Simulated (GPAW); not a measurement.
# Cost against accuracy in the optics of KBr

Aim: to see which settings the spectrum of KBr depends on, and what each costs.

Main program and level: GPAW 26.7.0; DFT, PBE, plane-wave PAW (GPAW data sets), scalar-relativistic, RPA, optical limit.

Most raw output is cut from this account.

## (1) Set-up

It takes space group Fm-3m (No. 225, cubic). The conventional cell has a = 6.600 Å, b = 6.600 Å, c = 6.600 Å, α = 90.00°, β = 90.00°, γ = 90.00°. Nearest to Br lie 6 K at 3.30 Å. K has 6 Br at 3.30 Å nearest. Farther neighbours and most contacts between anions are not listed.

Coordinates:

```
Br K
1.0
     0.00000    3.30000    3.30000
     3.30000    0.00000    3.30000
     3.30000    3.30000    0.00000
Br K
1 1
Direct
  0.50000 0.50000 0.50000
  0.00000 0.00000 0.00000
```

## (2) Ground state

The self-consistent density comes first; it also tells whether there is a gap, which decides the occupations and the need for a Drude term.

This step: DFT, PBE, plane-wave PAW (GPAW data sets), scalar-relativistic, ground state (GPAW 26.7.0).

gs.py reads:

```python
from ase import Atoms
from ase.dft.bandgap import bandgap
from gpaw import GPAW, PW, FermiDirac

atoms = Atoms(['Br', 'K'],
              cell=[[0.000000000000, 3.300000000000, 3.300000000000],
                    [3.300000000000, 0.000000000000, 3.300000000000],
                    [3.300000000000, 3.300000000000, 0.000000000000]],
              scaled_positions=[[0.500000000000, 0.500000000000, 0.500000000000],
                                [0.000000000000, 0.000000000000, 0.000000000000]],
              pbc=[True, True, True])
atoms.calc = GPAW(mode=PW(500), xc='PBE', kpts={'size': (6, 6, 6), 'gamma': True},
                  occupations=FermiDirac(0.05), maxiter=150, txt='gs.txt')
print('energy (eV)', atoms.get_potential_energy())
print('Fermi level (eV)', atoms.calc.get_fermi_level())
print('valence electrons', atoms.calc.get_number_of_electrons())
print('gap (eV)', bandgap(atoms.calc, output=None)[0])
print('direct gap (eV)', bandgap(atoms.calc, direct=True, output=None)[0])
atoms.calc.write('gs.gpw')
```

Command:

```
> OMP_NUM_THREADS=1 python gs.py
```

The job ended after 5.7 s (1 thread of Arm Neoverse V1, shared host; peak memory 0.14 GiB).

Numbers from this step:

- energy: -6.374 eV
- Fermi energy: 1.611 eV
- gap on the k-mesh: 4.442 eV
- direct gap on the mesh: 4.442 eV
- electrons: 16

There is a gap, 4.44 eV on this mesh (points off the mesh can give less), so no carriers' term is needed.

## (3) Bands for the response

The response needs many more empty bands than the density does.

This step: DFT, PBE, plane-wave PAW (GPAW data sets), scalar-relativistic, bands at fixed density (GPAW 26.7.0).

nscf.py reads:

```python
from ase.dft.bandgap import bandgap
from gpaw import GPAW, FermiDirac

calc = GPAW('gs.gpw').fixed_density(kpts={'size': (9, 9, 9), 'gamma': True}, nbands=49, convergence={'bands': 43},
                                    occupations=FermiDirac(0.001), txt='nscf.txt')
print('gap (eV)', bandgap(calc, output=None)[0])
print('direct gap (eV)', bandgap(calc, direct=True, output=None)[0])
print('top band over the Fermi level (eV)', min(calc.get_eigenvalues(kpt=k)[42] for k in range(len(calc.get_ibz_k_points()))) - calc.get_fermi_level())
calc.write('full.gpw', mode='all')
```

Command:

```
> OMP_NUM_THREADS=1 python nscf.py
```

Wall time 76 s (1 thread); peak memory 0.21 GiB.

## (4) Dielectric function, RPA

Local fields let the induced charge screen the field inside the cell, which as a rule lowers ε, most along directions where the density is uneven.

This step: DFT, PBE, plane-wave PAW (GPAW data sets), scalar-relativistic, RPA, optical limit (GPAW 26.7.0).

df.py reads:

```python
from gpaw.response.df import DielectricFunction

df = DielectricFunction('full.gpw', frequencies={'type': 'nonlinear', 'domega0': 0.03, 'omega2': 8},
                        ecut=60,
                        eta=0.1,
                        nbands=43,
                        txt='df.txt')
for direction in ['x']:
    df.get_dielectric_function(xc='RPA', direction=direction, filename=f'df_{direction}.csv')
```

Command:

```
> OMP_NUM_THREADS=1 python df.py
```

Run time: 9.7 s. Hardware: 1 thread; peak memory 0.3 GiB.

Read-outs, printed or worked out from the files:

- electronic dielectric constant ε∞, mean over x, y and z (by symmetry where fewer were run): 2.357
- main peak of Im epsilon, first axis: 6.924 eV
- centre of weight of the strongest loss peak in the window: 12.35 eV

The Im ε, E ∥ x has structure finer than the step of the table below, so its rows give means over 0.5 eV, whole bins alone (the curve runs from 0 to 21.9 eV). Peaks (eV: height): 5.56: 1.08, 6.44: 1.86, 6.93: 3.08, 9.96: 2.76, 10.45: 2.58, 16.34: 1.39, 19.09: 0.969.

Values under the direct gap are tails of Lorentzian lines. Im ε, E ∥ x against photon energy; means over each step:

```csv
photon energy (eV),"Im ε, E ∥ x"
0.5,0.00182
1.0,0.00375
1.5,0.00594
2.0,0.00859
2.5,0.0121
3.0,0.0171
3.5,0.0255
4.0,0.0470
4.5,0.193
5.0,0.508
5.5,0.805
6.0,0.916
6.5,1.58
7.0,2.75
7.5,2.63
8.0,1.82
8.5,1.27
9.0,1.54
9.5,2.23
10.0,2.46
10.5,2.27
11.0,1.76
11.5,1.04
12.0,0.865
12.5,0.873
13.0,0.565
13.5,0.281
14.0,0.198
14.5,0.421
15.0,0.636
15.5,0.836
16.0,0.975
16.5,1.13
17.0,0.623
17.5,0.575
18.0,0.641
18.5,0.818
19.0,0.895
19.5,0.751
20.0,0.557
20.5,0.496
21.0,0.491
21.5,0.613
```

## (5) ALDA kernel

ALDA on top of RPA lets exchange and correlation respond too.

This step: DFT, PBE, plane-wave PAW (GPAW data sets), scalar-relativistic, linear-response TDDFT with the ALDA kernel, optical limit (GPAW 26.7.0).

df.py: that of step 4 with these lines changed.

```diff
@@ -8,2 +8,2 @@
 for direction in ['x']:
-    df.get_dielectric_function(xc='RPA', direction=direction, filename=f'df_{direction}.csv')
+    df.get_dielectric_function(xc='ALDA', direction=direction, filename=f'df_{direction}.csv')
```

Command:

```
> OMP_NUM_THREADS=1 python df.py
```

It took 13 s on 1 thread; peak memory 0.72 GiB.

Numbers from this step:

- electronic dielectric constant ε∞, mean over x, y and z (by symmetry where fewer were run): 2.560
- main peak of Im epsilon, first axis: 6.862 eV
- centre of weight of the strongest loss peak in the window: 12.03 eV

The Im ε has structure finer than the step of the table below, so its rows give means over 0.5 eV, whole bins alone (the curve runs from 0 to 21.9 eV). Peaks (eV: height): base run 5.56: 1.08, 6.44: 1.86, 6.93: 3.08, 9.96: 2.76, 10.45: 2.58, 16.34: 1.39, 19.09: 0.969; ALDA kernel 5.51: 1.61, 6.44: 2.73, 6.87: 4.50, 9.48: 3.26, 15.83: 1.23, 18.97: 0.952.

The runs together. Im ε against photon energy; means over each step:

```csv
photon energy (eV),base run,ALDA kernel
0.5,0.00182,0.00229
1.0,0.00375,0.00475
1.5,0.00594,0.00755
2.0,0.00859,0.0110
2.5,0.0121,0.0156
3.0,0.0171,0.0222
3.5,0.0255,0.0338
4.0,0.0470,0.0637
4.5,0.193,0.272
5.0,0.508,0.727
5.5,0.805,1.19
6.0,0.916,1.50
6.5,1.58,2.44
7.0,2.75,3.62
7.5,2.63,2.51
8.0,1.82,1.67
8.5,1.27,1.27
9.0,1.54,2.01
9.5,2.23,3.01
10.0,2.46,2.85
10.5,2.27,2.23
11.0,1.76,1.33
11.5,1.04,0.792
12.0,0.865,0.803
12.5,0.873,0.837
13.0,0.565,0.541
13.5,0.281,0.282
14.0,0.198,0.263
14.5,0.421,0.664
15.0,0.636,0.999
15.5,0.836,1.13
16.0,0.975,1.18
16.5,1.13,0.773
17.0,0.623,0.455
17.5,0.575,0.520
18.0,0.641,0.726
18.5,0.818,0.897
19.0,0.895,0.899
19.5,0.751,0.651
20.0,0.557,0.531
20.5,0.496,0.541
21.0,0.491,0.617
21.5,0.613,0.723
```

ε∞ goes from 2.36 to 2.56, the main peak goes from 6.92 to 6.86 eV and the centre of weight of the strongest loss peak goes from 12.3 to 12.0 eV, at about the same cost with the bands' step included (this step alone took 13 s, against 9.7 s).

## (6) What came out

| Property | Result |
| --- | --- |
| electronic dielectric constant ε∞, mean over x, y and z (by symmetry where fewer were run) (RPA) | 2.36 |
| main peak of Im epsilon, first axis | 6.92 eV |
| centre of weight of the strongest loss peak in the window, first axis | 12.3 eV |

In words: ε∞ moves in “ALDA kernel” (+9 %). On the mesh the gap is 4.44 eV and the least direct gap 4.44 eV. In the base spectrum excitons and phonon-assisted transitions are missing; PBE gaps are as a rule too small, which pulls the onset down and ε∞ up. The sum runs over mesh points, so small or evenly spaced maxima can still be ripples of the mesh.

[Machine, clock and banner lines and Python warnings are left out of the logs.]

[Logs are printed without paths, hosts, clocks, repeated set-up lines and the standing remarks that a program may print on its own settings, such as how far it seeks lower states.]

[Hosts, paths, dates, database ids (printed as entryN), source tags and the programs' standing remarks are cut or masked in the printed files.]
